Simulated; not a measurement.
**Collinear magnetic orders of CuSiO3**

Aim: find out whether CuSiO3 carries moments, and which collinear order costs least.

Method: PBE with U = 6 eV on Cu d; plane-wave spin-polarised DFT, collinear, PAW, self-consistent single point; PAW set soft_1.

This is a report of a sequence of runs, with most program output left out.

## Step 1: Starting point

It takes space group Pmma (No. 51, orthorhombic). Conventional cell: a = 8.958 Å, b = 2.860 Å, c = 4.918 Å, α = 90.00°, β = 90.00°, γ = 90.00°. Si has 4 O at 1.64 to 1.67 Å nearest. Nearest to Cu lie 4 O at 1.93 Å. Nearest to O lie 1 Si at 1.64 Å and 2 Cu at 1.93 Å. O has 2 Si at 1.67 Å nearest. Farther neighbours and most contacts between anions are not listed.

## Step 2: Order 1, typed as ferro ++

The first start has every moment pointing the same way.

The input, input.yaml:

```yaml
crystal:
  lattice:
    - [8.958139, 0.0, 0.0]
    - [0.0, 2.860253, 0.0]
    - [0.0, 0.0, 4.918236]
  atoms:
    - { symbol: Si, position: [0.75, 0.5, 0.877859] }
    - { symbol: Si, position: [0.25, 0.5, 0.122141] }
    - { symbol: Cu, position: [0.5, 0.0, 0.5], spin: 1.0 }
    - { symbol: Cu, position: [0.0, 0.0, 0.5], spin: 1.0 }
    - { symbol: O, position: [0.597254, 0.5, 0.695657] }
    - { symbol: O, position: [0.402746, 0.5, 0.304343] }
    - { symbol: O, position: [0.902746, 0.5, 0.695657] }
    - { symbol: O, position: [0.097254, 0.5, 0.304343] }
    - { symbol: O, position: [0.25, 0.0, 0.945232] }
    - { symbol: O, position: [0.75, 0.0, 0.054768] }
magnetization:
  spin_polarized: true
kpoints:
  mp_grid: { grid: [4, 8, 6] }
hamiltonian:
  xc: pbe
  hubbard:
    sites: [{ species: Cu, l: d, u_eff: 6.0 }]
    projectors: ortho-atomic
  pseudopotentials: { kind: paw, paw: { folder: soft_1 } }
scf:
  occupations: { method: fermi_dirac, width: 0.05 }
checkpoint:
  write: ground.run
  compress: false
  write_wavefunctions: false
  write_every: 100000
output:
  write_density: true
  write_potential: true
  elf: true
  volumetric_format: npy
```

Launch:

```console
> dft run input.yaml --threads 8 --pin off --max-ram 15360MiB --backend cpu --events-out ev --progress --plain --runs-dir out
```

Elapsed: 17 s, on 8 threads of Intel Xeon at 2.70GHz, shared host; peak memory 1.1 GiB.

Site moment by atom:

```tsv
atom	site moment (μB)
Si1	0.005
Si2	0.005
Cu3	0.697
Cu4	0.697
O5	0.112
O6	0.112
O7	0.112
O8	0.112
O9	0.017
O10	0.017
```

The run ends ferromagnetic, with moments up to 0.697 μB.

Spin density in the ac plane at fractional y = 0.500, with atoms of Si and O within 0.2 Å of it.

Ten even steps from '_' (0.00 e/Å³) to '@' (0.25 e/Å³), each cell a mean:
```
__________________________________________________
__________________________________________________
______________________________..____________..____
__________________________..++**..__________****..
__________________________..**++____________++**..
____________________________....____________....__
__________________________________________________
__::==..__________..==::__________________________
__==@@--__________::@@==__________________________
__..--::__________::--..__________________________
__________________________________________________
__________________________________________________
__________________________________________________
```
Columns run along a (9.0 Å), rows up along c (4.9 Å). Atoms in or near the plane, at fractional coordinates: Si at (0.75, 0.88), Si at (0.25, 0.12), O at (0.60, 0.70), O at (0.40, 0.30), O at (0.90, 0.70), O at (0.10, 0.30).

Valence density in the ac plane at fractional y = 0.500, with atoms of Si and O within 0.2 Å of it. It is the smooth field of the valence electrons, not physical close to the nuclei.

Ten steps, logarithmic in the rise over the least value, from '0' (0.0 e/Å³) to '9' (7.1 e/Å³), each cell a mean:
```
0001123221000122332223221
1000111110001345542245543
2100000000013588753357885
3100000000013799854358997
3110000000013689753347986
3221100011223466531135664
3444311124443233210012332
4687532357864211000000112
5899743469985210000000012
4898643468985200000000002
3566532356653100001100001
1234322234321000112211000
0012222222100001123322100
```
Columns run along a (9.0 Å), rows up along c (4.9 Å). Atoms in or near the plane, at fractional coordinates: Si at (0.75, 0.88), Si at (0.25, 0.12), O at (0.60, 0.70), O at (0.40, 0.30), O at (0.90, 0.70), O at (0.10, 0.30).

ELF in the ac plane at fractional y = 0.500, with atoms of Si and O within 0.2 Å of it. It is the smooth field of the valence electrons, not physical close to the nuclei.

Values, 7 rows by 16 columns, each cell a mean:
```
0.13 0.02 0.07 0.13 0.14 0.09 0.03 0.06 0.35 0.56 0.50 0.21 0.21 0.39 0.56 0.47
0.44 0.04 0.01 0.02 0.03 0.02 0.01 0.24 0.76 0.70 0.77 0.54 0.35 0.78 0.67 0.80
0.25 0.06 0.07 0.02 0.01 0.05 0.07 0.13 0.58 0.68 0.76 0.47 0.29 0.74 0.67 0.71
0.23 0.55 0.58 0.23 0.11 0.50 0.60 0.35 0.15 0.36 0.42 0.14 0.07 0.34 0.42 0.20
0.70 0.60 0.73 0.55 0.35 0.78 0.57 0.74 0.35 0.05 0.02 0.01 0.01 0.02 0.03 0.16
0.72 0.77 0.78 0.46 0.30 0.74 0.76 0.78 0.40 0.03 0.02 0.04 0.05 0.03 0.01 0.19
0.19 0.37 0.33 0.17 0.18 0.26 0.38 0.27 0.06 0.04 0.10 0.15 0.16 0.12 0.06 0.03
```
Columns run along a (9.0 Å), rows up along c (4.9 Å). Atoms in or near the plane, at fractional coordinates: Si at (0.75, 0.88), Si at (0.25, 0.12), O at (0.60, 0.70), O at (0.40, 0.30), O at (0.90, 0.70), O at (0.10, 0.30).

## Step 3: Start 2: antiferro +−

Now an order with opposed moments, at the same cutoff and smearing.

To compare like with like, the orbital state of the lowest run so far is carried over.

The input, input.yaml:

```yaml
crystal:
  lattice:
    - [8.958139, 0.0, 0.0]
    - [0.0, 2.860253, 0.0]
    - [0.0, 0.0, 4.918236]
  atoms:
    - { symbol: Si, position: [0.75, 0.5, 0.877859] }
    - { symbol: Si, position: [0.25, 0.5, 0.122141] }
    - { symbol: Cu, position: [0.5, 0.0, 0.5], spin: 1.0 }
    - { symbol: Cu, position: [0.0, 0.0, 0.5], spin: -1.0 }
    - { symbol: O, position: [0.597254, 0.5, 0.695657] }
    - { symbol: O, position: [0.402746, 0.5, 0.304343] }
    - { symbol: O, position: [0.902746, 0.5, 0.695657] }
    - { symbol: O, position: [0.097254, 0.5, 0.304343] }
    - { symbol: O, position: [0.25, 0.0, 0.945232] }
    - { symbol: O, position: [0.75, 0.0, 0.054768] }
magnetization:
  spin_polarized: true
kpoints:
  mp_grid: { grid: [4, 8, 6] }
hamiltonian:
  xc: pbe
  hubbard:
    occupation_matrices:
      a2_more:
        matrix:
          - [0.9969, -0.0016, 0.0, -0.0013, 0.0]
          - [-0.0016, 0.9915, 0.0, -0.0045, 0.0]
          - [0.0, 0.0, 0.9946, 0.0, 0.0022]
          - [-0.0013, -0.0045, 0.0, 0.9945, 0.0]
          - [0.0, 0.0, 0.0022, 0.0, 0.9955]
      a2_less:
        matrix:
          - [0.9972, -0.0019, 0.0, -0.0016, 0.0]
          - [-0.0019, 0.9906, 0.0, -0.0051, 0.0]
          - [0.0, 0.0, 0.6606, 0.0, 0.3186]
          - [-0.0016, -0.0051, 0.0, 0.9942, 0.0]
          - [0.0, 0.0, 0.3186, 0.0, 0.6964]
      a3_more:
        matrix:
          - [0.9969, 0.0016, 0.0, -0.0013, 0.0]
          - [0.0016, 0.9915, 0.0, 0.0045, 0.0]
          - [0.0, 0.0, 0.9946, 0.0, -0.0022]
          - [-0.0013, 0.0045, 0.0, 0.9945, 0.0]
          - [0.0, 0.0, -0.0022, 0.0, 0.9955]
      a3_less:
        matrix:
          - [0.9972, 0.0019, 0.0, -0.0016, 0.0]
          - [0.0019, 0.9906, 0.0, 0.0051, 0.0]
          - [0.0, 0.0, 0.6606, 0.0, -0.3186]
          - [-0.0016, 0.0051, 0.0, 0.9942, 0.0]
          - [0.0, 0.0, -0.3186, 0.0, 0.6964]
    sites:
      - { site: 2, l: d, u_eff: 6.0, starting_ns: [{ spin: up, occupation_matrix: a2_more }, { spin: down, occupation_matrix: a2_less }] }
      - { site: 3, l: d, u_eff: 6.0, starting_ns: [{ spin: up, occupation_matrix: a3_less }, { spin: down, occupation_matrix: a3_more }] }
    projectors: ortho-atomic
  pseudopotentials: { kind: paw, paw: { folder: soft_1 } }
scf:
  occupations: { method: fermi_dirac, width: 0.05 }
  lower_state_search: "off"
checkpoint:
  write: ground.run
  compress: false
  write_wavefunctions: false
  write_every: 100000
```

Wall time 16 s (8 threads); peak memory 1.2 GiB; 1.7 min of CPU time.

Site moment by atom:

```tsv
atom	site moment (μB)
Si1	0.000
Si2	0.000
Cu3	0.696
Cu4	-0.696
O5	0.110
O6	0.110
O7	-0.110
O8	-0.110
O9	0.000
O10	0.000
```

The run ends antiferromagnetic, with moments up to 0.696 μB, 0.393 meV an atom below the first run in free energy.

## Step 4: Run 3 (ferro ++)

The density is converged from the given moments; the state reached depends on that start.

The same order again, its shells started from the orbital state of the lowest run.

The input, input.yaml:

```yaml
crystal:
  lattice:
    - [8.958139, 0.0, 0.0]
    - [0.0, 2.860253, 0.0]
    - [0.0, 0.0, 4.918236]
  atoms:
    - { symbol: Si, position: [0.75, 0.5, 0.877859] }
    - { symbol: Si, position: [0.25, 0.5, 0.122141] }
    - { symbol: Cu, position: [0.5, 0.0, 0.5], spin: 1.0 }
    - { symbol: Cu, position: [0.0, 0.0, 0.5], spin: 1.0 }
    - { symbol: O, position: [0.597254, 0.5, 0.695657] }
    - { symbol: O, position: [0.402746, 0.5, 0.304343] }
    - { symbol: O, position: [0.902746, 0.5, 0.695657] }
    - { symbol: O, position: [0.097254, 0.5, 0.304343] }
    - { symbol: O, position: [0.25, 0.0, 0.945232] }
    - { symbol: O, position: [0.75, 0.0, 0.054768] }
magnetization:
  spin_polarized: true
kpoints:
  mp_grid: { grid: [4, 8, 6] }
hamiltonian:
  xc: pbe
  hubbard:
    occupation_matrices:
      a2_more:
        matrix:
          - [0.9969, -0.0016, 0.0, -0.0013, 0.0]
          - [-0.0016, 0.9914, 0.0, -0.0045, 0.0]
          - [0.0, 0.0, 0.9944, 0.0, 0.0022]
          - [-0.0013, -0.0045, 0.0, 0.9945, 0.0]
          - [0.0, 0.0, 0.0022, 0.0, 0.9954]
      a2_less:
        matrix:
          - [0.9972, -0.0018, 0.0, -0.0015, 0.0]
          - [-0.0018, 0.9907, 0.0, -0.0051, 0.0]
          - [0.0, 0.0, 0.6609, 0.0, 0.3181]
          - [-0.0015, -0.0051, 0.0, 0.9942, 0.0]
          - [0.0, 0.0, 0.3181, 0.0, 0.6971]
      a3_more:
        matrix:
          - [0.9969, 0.0016, 0.0, -0.0013, 0.0]
          - [0.0016, 0.9914, 0.0, 0.0045, 0.0]
          - [0.0, 0.0, 0.9944, 0.0, -0.0022]
          - [-0.0013, 0.0045, 0.0, 0.9945, 0.0]
          - [0.0, 0.0, -0.0022, 0.0, 0.9954]
      a3_less:
        matrix:
          - [0.9972, 0.0018, 0.0, -0.0015, 0.0]
          - [0.0018, 0.9907, 0.0, 0.0051, 0.0]
          - [0.0, 0.0, 0.6609, 0.0, -0.3181]
          - [-0.0015, 0.0051, 0.0, 0.9942, 0.0]
          - [0.0, 0.0, -0.3181, 0.0, 0.6971]
    sites:
      - { site: 2, l: d, u_eff: 6.0, starting_ns: [{ spin: up, occupation_matrix: a2_more }, { spin: down, occupation_matrix: a2_less }] }
      - { site: 3, l: d, u_eff: 6.0, starting_ns: [{ spin: up, occupation_matrix: a3_more }, { spin: down, occupation_matrix: a3_less }] }
    projectors: ortho-atomic
  pseudopotentials: { kind: paw, paw: { folder: soft_1 } }
scf:
  occupations: { method: fermi_dirac, width: 0.05 }
  lower_state_search: "off"
checkpoint:
  write: ground.run
  compress: false
  write_wavefunctions: false
  write_every: 100000
```

Run time: 12 s. Hardware: 8 threads; peak memory 1.1 GiB; 81 s of CPU time.

Site moment by atom:

```tsv
atom	site moment (μB)
Si1	0.005
Si2	0.005
Cu3	0.697
Cu4	0.697
O5	0.112
O6	0.112
O7	0.112
O8	0.112
O9	0.017
O10	0.017
```

The run ends ferromagnetic, with moments up to 0.697 μB.

It ends on the same state as the earlier run of this order.

## Step 5: The states side by side

Lowest of the starts tried; no proof of the ground state. Ranking, by row:

```tsv
typed order	final state	order kept	energy over the lowest (meV an atom)	energy (meV a magnetic atom)	largest moment (μB)	net moment (μB a cell)	atoms
antiferro +-	antiferromagnetic	yes	0	0	0.696	0	10
ferro ++	ferromagnetic	yes	0.393	1.963	0.697	2	10
```

## Step 6: Results

```
lowest state found                : antiferromagnetic (typed antiferro +−)
largest site moment in that state : 0.696 μB
net moment a cell in that state   : 0 μB
next state                        : ferromagnetic, 1.96 meV a magnetic atom higher
```

Of the runs that finished, the antiferromagnetic state from the start «antiferro +−» lies lowest, with moments up to 0.696 μB, 2.0 meV a magnetic atom below the next, a ferromagnetic state. The two lowest states lie so close that the mesh, the functional or spin–orbit coupling could swap them. The moments on Cu change by no more than 1 % between the orders, so they keep their size. A coupling run on the lowest state with moments reads a negative rotation (-13 meV a cell at q = (0.00, 0.42, 0.00) of its cell, a point of a coarse mesh), so another order, collinear or not, may lie lower; for orders in the ranking the self-consistent energies outweigh this reading.

**Limits.** Only 2 distinct end states were reached, which is no proof of the ground state: further patterns and wavevectors are not in the ranking. The cell is a computed entry of a database, at its computed volume; whether it is the phase that this substance takes at low temperature was not checked, so the results belong to this structure alone. The program's own search for lower states was off in the run that this rests on.

[Logs and program files are shortened in this print: banners, set-up blocks, solver, clock and traceback lines can be left out without a mark of their own.]

[Logs are printed without paths, hosts, clocks, repeated set-up lines and the standing remarks that a program may print on its own settings, such as how far it seeks lower states.]

[Hosts, paths, dates, database ids (printed as entryN), source tags and the programs' standing remarks are cut or masked in the printed files.]

[Where a cell is said to come from a database of computed structures, the database is the Materials Project.]
